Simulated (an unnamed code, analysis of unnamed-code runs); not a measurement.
## Substitutional B in diamond: charge-transition level against experiment: cost of one run

unnamed code; plane-wave PAW DFT, PBE; relaxation of all atoms of a defect supercell. The cell holds 64 atoms.

The input, relax1/input.yaml:

```yaml
relax:
  f_tol: 0.02
  max_steps: 80
  random_displacement: { amplitude: 0.05, seed: 797 }
crystal:
  lattice:
    - [7.14316351, 0.0, 0.0]
    - [0.0, 7.14316351, 0.0]
    - [0.0, 0.0, 7.14316351]
  atoms:
    - { symbol: C, position: [0.0, 0.0, 0.25] }
    - { symbol: C, position: [0.0, 0.25, 0.0] }
[... 1 atom line left out ...]
    - { symbol: C, position: [0.25, 0.25, 0.25] }
[... 3 atom lines left out ...]
    - { symbol: B, position: [0.375, 0.375, 0.375] }
[... 12 atom lines left out ...]
    - { symbol: C, position: [0.125, 0.625, 0.375] }
[... 1 atom line left out ...]
    - { symbol: C, position: [0.375, 0.625, 0.125] }
[... 3 atom lines left out ...]
    - { symbol: C, position: [0.25, 0.5, 0.5] }
[... 3 atom lines left out ...]
    - { symbol: C, position: [0.375, 0.625, 0.625] }
[... 5 atom lines left out ...]
    - { symbol: C, position: [0.625, 0.125, 0.375] }
    - { symbol: C, position: [0.625, 0.375, 0.125] }
[... 3 atom lines left out ...]
    - { symbol: C, position: [0.5, 0.25, 0.5] }
[... 3 atom lines left out ...]
    - { symbol: C, position: [0.625, 0.375, 0.625] }
[... 2 atom lines left out ...]
    - { symbol: C, position: [0.5, 0.5, 0.25] }
[... 3 atom lines left out ...]
    - { symbol: C, position: [0.625, 0.625, 0.375] }
[... 10 atom lines left out ...]
    - { symbol: C, position: [0.875, 0.875, 0.875] }
  host:
    repeats: [2, 2, 2]
    atoms:
      - { symbol: C, position: [0.0, 0.0, 0.5] }
      - { symbol: C, position: [0.0, 0.5, 0.0] }
      # ... 6 more atoms of the perfect host
total_charge: -1
basis:
  ecutwfc: 420
  xc_grid: 2
hamiltonian:
  xc: pbe
kpoints:
  mp_grid: { grid: [2, 2, 2], shift: [0.5, 0.5, 0.5] }
scf:
  occupations: { method: fermi_dirac, width: 0.01 }
  max_iter: 120
output:
  forces: true
  charged_corrections:
    epsilon: 5.85
    static_epsilon: 5.85
    defect_position: [0.375, 0.375, 0.375]
checkpoint:
  write: "../relax1.run"
  compress: false
  write_wavefunctions: true
  write_every: 100000
```

Command:

```console
$ dft run input.yaml --threads 2 --pin off --max-ram 3768MiB --backend cpu --events-out ev --progress --plain --runs-dir out
```

For reference, a run of the same kind (64 atoms, 4 k-points, 192 bands, 7,123 plane waves and two spins; 34 SCF cycles) took 2.5 min and 1.3 GiB on the same hardware.

What time and memory should one allow on 2 threads of Intel Xeon Platinum 8375C at 2.90GHz (Ice Lake), shared host?

A cutoff of 420 eV is a sphere of radius 10.5 Å⁻¹, so a cell of 364 Å³ holds about V·G³/6π² = 7,123 plane waves. At two electrons a band, the 256 electrons need 128 bands, and 64 more are carried. Symmetry cuts the 2×2×2 mesh from 8 to 4 points. The run has 4 k-points, 192 bands and 7,123 plane waves. Taking the work of a cycle as k-points × spins × bands × plane waves, that is 0.5 times the reference, or 74 s at the reference's 34 cycles. The run needed 23 SCF cycles over 5 ionic steps, which makes it about 50 s. One copy of the wavefunctions takes 0.082 GiB at 16 bytes a coefficient, against 0.16 GiB in the reference; grids, projectors and work arrays come on top. Measured: about 46 s, with a peak of 1.2 GiB. The estimate holds within 25 %.

[Logs are printed without paths, hosts, clocks, repeated set-up lines and the standing remarks that a program may print on its own settings, such as how far it seeks lower states.]

[Hosts, paths, dates, database ids (printed as entryN), source tags and the programs' standing remarks are cut or masked in the printed files.]

[For some hosts the program warned that the k-mesh of the response run may be too coarse for force constants and the static dielectric constant; such warnings are not shown here.]
